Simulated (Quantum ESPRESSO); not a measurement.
**Fixed-spin-moment curve of CeAg**

Wanted: E(M) for CeAg from a parallel start.

Method: PBE; plane waves with SSSP 1.3 efficiency PBE potentials, no spin-orbit coupling, in Quantum ESPRESSO 7.5.

## (1) Set-up

Symmetry: Pm-3m, No. 221, cubic system. Conventional cell: a = 3.780 Å, b = 3.780 Å, c = 3.780 Å, α = 90.00°, β = 90.00°, γ = 90.00°. Nearest to Ce lie 8 Ag at 3.27 Å. Nearest to Ag lie 8 Ce at 3.27 Å. Farther neighbours are not listed.

The cell comes from the Crystallography Open Database.

## (2) The free run

Contents of pw.in:

```
&CONTROL
  calculation = 'scf'
  prefix = 'pwscf'
  outdir = './tmp'
  pseudo_dir = './pseudo'
  disk_io = 'nowf'
/
&SYSTEM
  ibrav = 0
  nat = 2
  ntyp = 2
  ecutwfc = 60
  ecutrho = 400
  nbnd = 23
  occupations = 'smearing'
  smearing = 'fd'
  degauss = 0.00734986
  nspin = 2
  starting_magnetization(1) = 0.0833
  starting_magnetization(2) = 0
/
&ELECTRONS
  conv_thr = 4d-09
  electron_maxstep = 150
  mixing_beta = 0.3
/
ATOMIC_SPECIES
Ce    140.1160 Ce.paw.z_12.atompaw.wentzcovitch.v1.2.upf
Ag    107.8682 Ag_ONCV_PBE-1.0.oncvpsp.upf
CELL_PARAMETERS bohr
   7.1431647511    0.0000000000    0.0000000000
   0.0000000000    7.1431647511    0.0000000000
   0.0000000000    0.0000000000    7.1431647511
ATOMIC_POSITIONS crystal
Ce      0.5000000000    0.5000000000    0.5000000000
Ag      0.0000000000    0.0000000000    0.0000000000
K_POINTS automatic
8 8 8 0 0 0
```

The run is started by

```sh
$ OMP_NUM_THREADS=1 mpirun -n 2 pw.x -nk 2 -in pw.in > pw.out
```

What it wrote:

```text
Program PWSCF v.7.5 starts

     file Ce.paw.z_12.atompaw.wentzcovitch.v1.2.upf: wavefunction(s)  6S 0P 5D 0D 4F 0F renormalized
     Message from routine setup:
     using ibrav=0 with symmetry is DISCOURAGED, use correct ibrav instead

     K-points division:     npool     =       2
     Subspace diagonalization in iterative solution of the eigenvalue problem:

     G-vector sticks info
     --------------------
     sticks:   dense  smooth     PW     G-vecs:    dense   smooth      PW
     Sum        1617     973    293                49173    22983    3791

     Using Slab Decomposition

     bravais-lattice index     =            0
     lattice parameter (alat)  =       7.1432  a.u.
     unit-cell volume          =     364.4786 (a.u.)^3
     number of atoms/cell      =            2
     number of atomic types    =            2
     number of electrons       =        31.00
     number of Kohn-Sham states=           23
     kinetic-energy cutoff     =      60.0000  Ry
     charge density cutoff     =     400.0000  Ry
     scf convergence threshold =      4.0E-09
     mixing beta               =       0.3000
     number of iterations used =            8  plain     mixing
     Exchange-correlation= PBE
                           (   1   4   3   4   0   0   0)

     celldm(1)=   7.143165  celldm(2)=   0.000000  celldm(3)=   0.000000
     celldm(4)=   0.000000  celldm(5)=   0.000000  celldm(6)=   0.000000

     crystal axes: (cart. coord. in units of alat)
               a(1) = (   1.000000   0.000000   0.000000 )
               a(2) = (   0.000000   1.000000   0.000000 )
               a(3) = (   0.000000   0.000000   1.000000 )

     reciprocal axes: (cart. coord. in units 2 pi/alat)
               b(1) = (  1.000000  0.000000  0.000000 )
               b(2) = (  0.000000  1.000000  0.000000 )
               b(3) = (  0.000000  0.000000  1.000000 )

     PseudoPot. # 1 for Ce read from file:
     Ce.paw.z_12.atompaw.wentzcovitch.v1.2.upf
     Pseudo is Projector augmented-wave + core cor, Zval = 12.0
     Generated using ATOMPAW code
     Shape of augmentation charge: BESSEL
     Using radial grid of 1102 points,  8 beta functions with:
                l(1) =   0
                l(2) =   0
                l(3) =   1
                l(4) =   1
                l(5) =   2
                l(6) =   2
                l(7) =   3
                l(8) =   3
     Q(r) pseudized with 0 coefficients

     PseudoPot. # 2 for Ag read from file:
     Ag_ONCV_PBE-1.0.oncvpsp.upf
     Pseudo is Norm-conserving, Zval = 19.0
     Generated using ONCVPSP code by D. R. Hamann
     Using radial grid of 1398 points,  6 beta functions with:
                l(1) =   0
                l(2) =   0
                l(3) =   1
                l(4) =   1
                l(5) =   2
                l(6) =   2

     atomic species   valence    mass     pseudopotential
     Ce               12.00   140.11600     Ce( 1.00)
     Ag               19.00   107.86820     Ag( 1.00)

     Starting magnetic structure
     atomic species   magnetization
     Ce              0.083
     Ag              0.000

     48 Sym. Ops., with inversion, found

   Cartesian axes

     site n.     atom                  positions (alat units)
         1        Ce     tau(   1) = (   0.5000000   0.5000000   0.5000000  )
         2        Ag     tau(   2) = (   0.0000000   0.0000000   0.0000000  )

     number of k points=    35  Fermi-Dirac smearing, width (Ry)=  0.0073
                       cart. coord. in units 2pi/alat
        k(    1) = (   0.0000000   0.0000000   0.0000000), wk =   0.0019531
        k(    2) = (   0.0000000   0.0000000   0.1250000), wk =   0.0117188
        k(    3) = (   0.0000000   0.0000000   0.2500000), wk =   0.0117188
        k(    4) = (   0.0000000   0.0000000   0.3750000), wk =   0.0117188
        k(    5) = (   0.0000000   0.0000000  -0.5000000), wk =   0.0058594
        [... 30 further k-points ...]

     Dense  grid:    49173 G-vectors     FFT dimensions: (  45,  45,  45)

     Smooth grid:    22983 G-vectors     FFT dimensions: (  36,  36,  36)

     Generating pointlists ...
     new r_m :   0.3572 (alat units)  2.5518 (a.u.) for type    1
     new r_m :   0.3572 (alat units)  2.5518 (a.u.) for type    2

     Initial potential from superposition of free atoms

     starting charge      30.9927, renormalised to      31.0000
     Starting wfcs are   42 randomized atomic wfcs
     Checking if some PAW data can be deallocated...

     Self-consistent Calculation

     iteration #  1     ecut=    60.00 Ry     beta= 0.30
     Davidson diagonalization with overlap
     ethr =  1.00E-02,  avg # of iterations =  1.9

     Threshold (ethr) on eigenvalues was too large:
     Diagonalizing with lowered threshold

     Davidson diagonalization with overlap
     ethr =  5.20E-04,  avg # of iterations =  3.8

     total energy              =    -769.35421732 Ry
     estimated scf accuracy    <       0.11282266 Ry

     total magnetization       =     1.45 Bohr mag/cell
     absolute magnetization    =     1.45 Bohr mag/cell

     iteration #  2     ecut=    60.00 Ry     beta= 0.30
     Davidson diagonalization with overlap
     ethr =  3.64E-04,  avg # of iterations =  5.6

     total energy              =    -769.36535829 Ry
     estimated scf accuracy    <       0.47145556 Ry

     total magnetization       =     0.49 Bohr mag/cell
     absolute magnetization    =     0.50 Bohr mag/cell

     iteration #  3     ecut=    60.00 Ry     beta= 0.30
     Davidson diagonalization with overlap
     ethr =  3.64E-04,  avg # of iterations =  2.5

     total energy              =    -769.38585268 Ry
     estimated scf accuracy    <       0.01200556 Ry

     total magnetization       =     1.13 Bohr mag/cell
     absolute magnetization    =     1.14 Bohr mag/cell

     [... further iterations left out ...]

     iteration # 15     ecut=    60.00 Ry     beta= 0.30
     Davidson diagonalization with overlap
     ethr =  2.85E-10,  avg # of iterations =  2.7

     negative rho (up, down):  0.000E+00 1.350E-03

     total energy              =    -769.38683526 Ry
     estimated scf accuracy    <       0.00000009 Ry

     total magnetization       =     1.19 Bohr mag/cell
     absolute magnetization    =     1.19 Bohr mag/cell

     iteration # 16     ecut=    60.00 Ry     beta= 0.30
     Davidson diagonalization with overlap
     ethr =  2.85E-10,  avg # of iterations =  4.1

     negative rho (up, down):  0.000E+00 1.339E-03

     total energy              =    -769.38683559 Ry
     estimated scf accuracy    <       0.00000010 Ry

     total magnetization       =     1.19 Bohr mag/cell
     absolute magnetization    =     1.19 Bohr mag/cell

     iteration # 17     ecut=    60.00 Ry     beta= 0.30
     Davidson diagonalization with overlap
     ethr =  2.85E-10,  avg # of iterations =  3.0

     negative rho (up, down):  0.000E+00 1.343E-03

     total energy              =    -769.38683565 Ry
     estimated scf accuracy    <       0.00000003 Ry

     total magnetization       =     1.19 Bohr mag/cell
     absolute magnetization    =     1.19 Bohr mag/cell

     iteration # 18     ecut=    60.00 Ry     beta= 0.30
     Davidson diagonalization with overlap
     ethr =  1.12E-10,  avg # of iterations =  1.5

     negative rho (up, down):  0.000E+00 1.342E-03

     Magnetic moment per site  (integrated on atomic sphere of radius R)
     atom   1 (R=0.357)  charge=  9.6333  magn=  1.0077
     atom   2 (R=0.357)  charge= 18.4460  magn=  0.0214

     End of self-consistent calculation

     [... lines left out ...]
     the Fermi energy is    13.4169 ev

!    total energy              =    -769.38683566 Ry
     estimated scf accuracy    <          1.0E-09 Ry
     smearing contrib. (-TS)   =      -0.01968764 Ry
     internal energy E=F+TS    =    -769.36714802 Ry

     The total energy is F=E-TS. E is the sum of the following terms:
     one-electron contribution =    -171.83663637 Ry
     hartree contribution      =      99.93692931 Ry
     xc contribution           =     -40.78376891 Ry
     ewald contribution        =    -251.78168111 Ry
     one-center paw contrib.   =    -404.90199094 Ry

     total magnetization       =     1.19 Bohr mag/cell
     absolute magnetization    =     1.19 Bohr mag/cell

     convergence has been achieved in  18 iterations

=------------------------------------------------------------------------------=
   JOB DONE.
=------------------------------------------------------------------------------=
```

Wall time 1.8 min (2 MPI ranks of Arm Neoverse V1, shared host); peak memory 0.65 GiB; 3.5 min of CPU time.

Spin moment in the atom's sphere by atom:

```
atom  spin moment in the atom's sphere (μB)
 Ce1                                   1.01
 Ag2                                   0.02
```

Read from the output:

| Item | Value |
| --- | --- |
| smearing term TS | 0.2679 eV |
| magnetization | 1.19 μB |
| absolute magnetization | 1.194 μB |
| final state | ferromagnetic |

## (3) Moment fixed at 0 μB

The two spin channels are filled to separate Fermi energies, so that the total moment meets the target. Half of the up one less the down one is the slope dE/dM.

Changes to pw.in since step 2:

```diff
@@ -18,4 +18,5 @@
   nspin = 2
-  starting_magnetization(1) = 0.0833
+  starting_magnetization(1) = 0.0042
   starting_magnetization(2) = 0
+  tot_magnetization = 0
 /
```

What it wrote:

```text
     [... lines left out ...]
Program PWSCF v.7.5 starts
     [... lines left out ...]
     number of atoms/cell      =            2
     [... lines left out ...]
     number of electrons       =        31.00 (up:  15.50, down:  15.50)
     number of Kohn-Sham states=           23
     kinetic-energy cutoff     =      60.0000  Ry
     charge density cutoff     =     400.0000  Ry
     scf convergence threshold =      4.0E-09
     [... lines left out ...]
     48 Sym. Ops., with inversion, found
     [... lines left out ...]
     number of k points=    35  Fermi-Dirac smearing, width (Ry)=  0.0073
     [... lines left out ...]
     iteration # 19     ecut=    60.00 Ry     beta= 0.30
     [... lines left out ...]
     Magnetic moment per site  (integrated on atomic sphere of radius R)
     atom   1 (R=0.357)  charge=  9.6216  magn=  0.0002
     atom   2 (R=0.357)  charge= 18.4483  magn= -0.0000
     [... lines left out ...]
     the spin up/dw Fermi energies are    13.4477   13.4477 ev
!    total energy              =    -769.38300634 Ry
     estimated scf accuracy    <          3.7E-09 Ry
     smearing contrib. (-TS)   =      -0.02163034 Ry
     [... lines left out ...]
     total magnetization       =    -0.00 Bohr mag/cell
     absolute magnetization    =     0.00 Bohr mag/cell
     convergence has been achieved in  19 iterations
```

Wall time 1.9 min (2 MPI ranks); peak memory 0.65 GiB; 3.8 min of CPU time.

Read from the output:

| Quantity | Value |
| --- | --- |
| magnetization | 0 μB |
| absolute magnetization | 0 μB |
| half the difference of the two Fermi energies | 0 meV |
| largest moment | 0 μB |

## (4) Moment fixed at 0.224 μB

Changes to pw.in since step 3:

```diff
@@ -13,3 +13,3 @@
   ecutrho = 400
-  nbnd = 23
+  nbnd = 24
   occupations = 'smearing'
@@ -18,5 +18,5 @@
   nspin = 2
-  starting_magnetization(1) = 0.0042
+  starting_magnetization(1) = 0.0187
   starting_magnetization(2) = 0
-  tot_magnetization = 0
+  tot_magnetization = 0.224
 /
```

What it wrote:

```text
     [... lines left out ...]
Program PWSCF v.7.5 starts
     [... lines left out ...]
     number of atoms/cell      =            2
     [... lines left out ...]
     number of electrons       =        31.00 (up:  15.61, down:  15.39)
     number of Kohn-Sham states=           24
     kinetic-energy cutoff     =      60.0000  Ry
     charge density cutoff     =     400.0000  Ry
     scf convergence threshold =      4.0E-09
     [... lines left out ...]
     48 Sym. Ops., with inversion, found
     [... lines left out ...]
     number of k points=    35  Fermi-Dirac smearing, width (Ry)=  0.0073
     [... lines left out ...]
     iteration # 18     ecut=    60.00 Ry     beta= 0.30
     [... lines left out ...]
     Magnetic moment per site  (integrated on atomic sphere of radius R)
     atom   1 (R=0.357)  charge=  9.6220  magn=  0.2665
     atom   2 (R=0.357)  charge= 18.4482  magn= -0.0128
     [... lines left out ...]
     the spin up/dw Fermi energies are    13.4089   13.4856 ev
!    total energy              =    -769.38333584 Ry
     estimated scf accuracy    <          1.1E-09 Ry
     smearing contrib. (-TS)   =      -0.02139724 Ry
     [... lines left out ...]
     total magnetization       =     0.22 Bohr mag/cell
     absolute magnetization    =     0.32 Bohr mag/cell
     convergence has been achieved in  18 iterations
```

Elapsed: 1.8 min, on 2 MPI ranks; peak memory 0.65 GiB.

Spin moment in the atom's sphere by atom:

```
atom  spin moment in the atom's sphere (μB)
 Ce1                                  0.267
 Ag2                                 -0.013
```

Numbers from this step:

```yaml
magnetization: 0.224 μB
absolute_magnetization: 0.317 μB
half_the_difference_of_the_two_fermi_energies: -38.4 meV
```

## (5) Moment fixed at 0.448 μB

Changes to pw.in since step 4:

```diff
@@ -18,5 +18,5 @@
   nspin = 2
-  starting_magnetization(1) = 0.0187
+  starting_magnetization(1) = 0.0373
   starting_magnetization(2) = 0
-  tot_magnetization = 0.224
+  tot_magnetization = 0.448
 /
```

What it wrote:

```text
     [... lines left out ...]
Program PWSCF v.7.5 starts
     [... lines left out ...]
     number of atoms/cell      =            2
     [... lines left out ...]
     number of electrons       =        31.00 (up:  15.72, down:  15.28)
     number of Kohn-Sham states=           24
     kinetic-energy cutoff     =      60.0000  Ry
     charge density cutoff     =     400.0000  Ry
     scf convergence threshold =      4.0E-09
     [... lines left out ...]
     48 Sym. Ops., with inversion, found
     [... lines left out ...]
     number of k points=    35  Fermi-Dirac smearing, width (Ry)=  0.0073
     [... lines left out ...]
     iteration # 19     ecut=    60.00 Ry     beta= 0.30
     [... lines left out ...]
     Magnetic moment per site  (integrated on atomic sphere of radius R)
     atom   1 (R=0.357)  charge=  9.6230  magn=  0.4957
     atom   2 (R=0.357)  charge= 18.4483  magn= -0.0180
     [... lines left out ...]
     the spin up/dw Fermi energies are    13.3877   13.5103 ev
!    total energy              =    -769.38418243 Ry
     estimated scf accuracy    <          1.7E-09 Ry
     smearing contrib. (-TS)   =      -0.02091284 Ry
     [... lines left out ...]
     total magnetization       =     0.45 Bohr mag/cell
     absolute magnetization    =     0.55 Bohr mag/cell
     convergence has been achieved in  19 iterations
```

Elapsed: 1.8 min, on 2 MPI ranks; peak memory 0.65 GiB; 3.6 min of CPU time.

This step gave:

* magnetization: 0.448 μB
* absolute magnetization: 0.546 μB
* half the difference of the two Fermi energies: -61.3 meV
* largest moment: 0.4957 μB

## (6) An input with a fault

As a test, an input with a fault in it is run.

Contents of pw.in:

```
&CONTROL
  calculation = 'scf'
  prefix = 'pwscf'
  outdir = './tmp'
  pseudo_dir = './pseudo'
  disk_io = 'nowf'
/
&SYSTEM
  ibrav = 0
  nat = 2
  ntyp = 2
  encut = 500
  ecutwfc = 60
  ecutrho = 400
  nbnd = 23
  occupations = 'smearing'
  smearing = 'fd'
  degauss = 0.00734986
  nspin = 2
  starting_magnetization(1) = 0.0833
  starting_magnetization(2) = 0
/
&ELECTRONS
  conv_thr = 4d-09
  electron_maxstep = 60
  mixing_beta = 0.3
/
ATOMIC_SPECIES
Ce    140.1160 Ce.paw.z_12.atompaw.wentzcovitch.v1.2.upf
Ag    107.8682 Ag_ONCV_PBE-1.0.oncvpsp.upf
CELL_PARAMETERS angstrom
   3.7800000000    0.0000000000    0.0000000000
   0.0000000000    3.7800000000    0.0000000000
   0.0000000000    0.0000000000    3.7800000000
ATOMIC_POSITIONS crystal
Ce      0.5000000000    0.5000000000    0.5000000000
Ag      0.0000000000    0.0000000000    0.0000000000
K_POINTS automatic
8 8 8 0 0 0
```

What it wrote:

```text
     [... lines left out ...]
Program PWSCF v.7.5 starts
     Error in routine  read_namelists (1):
      bad line in namelist &system: "  encut = 500" (error could be in the previous line)
 %%%%%%%%%%%%%%%%%%%%%%%%%%%%%%%%%%%%%%%%%%%%%%%%%%%%%%%%%%%%%%%%%%%%%%%%%%%%%%
     stopping ...
```

Wall time 0.5 s (2 MPI ranks); peak memory 0.05 GiB.

The input was rejected at the start.

The program's message: “read_namelists (1): bad line in namelist &system: " encut = 500" (error could be in the previous line)”

The fault put into the input: a keyword of another program.

## (7) E(M)

The runs not shown differ in the target, the start and the number of states alone. The point at 1.19 μB is the free run, entered with slope zero.

Table of energy over the lowest by total spin moment:

```
total spin moment (μB a cell)  energy over the lowest (meV a cell)
                        0.000                                 52.1
                        0.224                                 47.6
                        0.448                                 36.1
                        0.671                                 21.7
                        0.895                                 8.28
                        1.119                                0.525
                        1.190                                    0
                        1.343                                 2.56
                        1.566                                 15.4
                        1.790                                 39.3
```

Table of dE/dM by total spin moment:

```
total spin moment (μB a cell)  dE/dM (meV/μB)
                        0.000          0.0353
                        0.224           -38.4
                        0.448           -61.3
                        0.671           -65.2
                        0.895           -50.9
                        1.119           -14.7
                        1.190               0
                        1.343            33.4
                        1.566            81.9
                        1.790             131
```

Largest site moment against total spin moment:

```
total spin moment (μB a cell)  largest site moment (μB)
                        0.000                    2.1e-4
                        0.224                     0.266
                        0.448                     0.496
                        0.671                     0.681
                        0.895                     0.837
                        1.119                     0.970
                        1.190                      1.01
                        1.343                      1.08
                        1.566                      1.19
                        1.790                      1.28
```

## (8) Summary of results

| Item | Value |
| --- | --- |
| moment of the free run | 1.19 μB a cell |
| energy at zero total moment | 52.1 meV a cell over the lowest |
| ΔE/ΔM² from the lowest point to 1.34 and to 0.90 μB | 109 and 95 meV/μB² |

What this shows: At zero total moment the site moments vanish, so the 52 meV a cell is the energy of forming them. The points show one minimum alone. The cell holds one seeded atom, so opposed orders, which may lie lower, cannot form in it. Open 4f shells have many stationary orbital fillings, so the state need not be the lowest, and spin-only moments miss the orbital part. Without a U the 4f states are treated as itinerant, which they seldom are. Energies are free energies at an electronic temperature of 1160 K, which lowers moments and differences where the moments are itinerant.

[Logs and program files are shortened in this print: banners, set-up blocks, solver, clock and traceback lines can be left out without a mark of their own.]

[Logs are printed without paths, hosts, clocks, repeated set-up lines and the standing remarks that a program may print on its own settings, such as how far it seeks lower states.]

[Hosts, paths, dates, database ids (printed as entryN), source tags and the programs' standing remarks are cut or masked in the printed files.]

[Where a cell is said to come from a database of computed structures, the database is the Materials Project.]
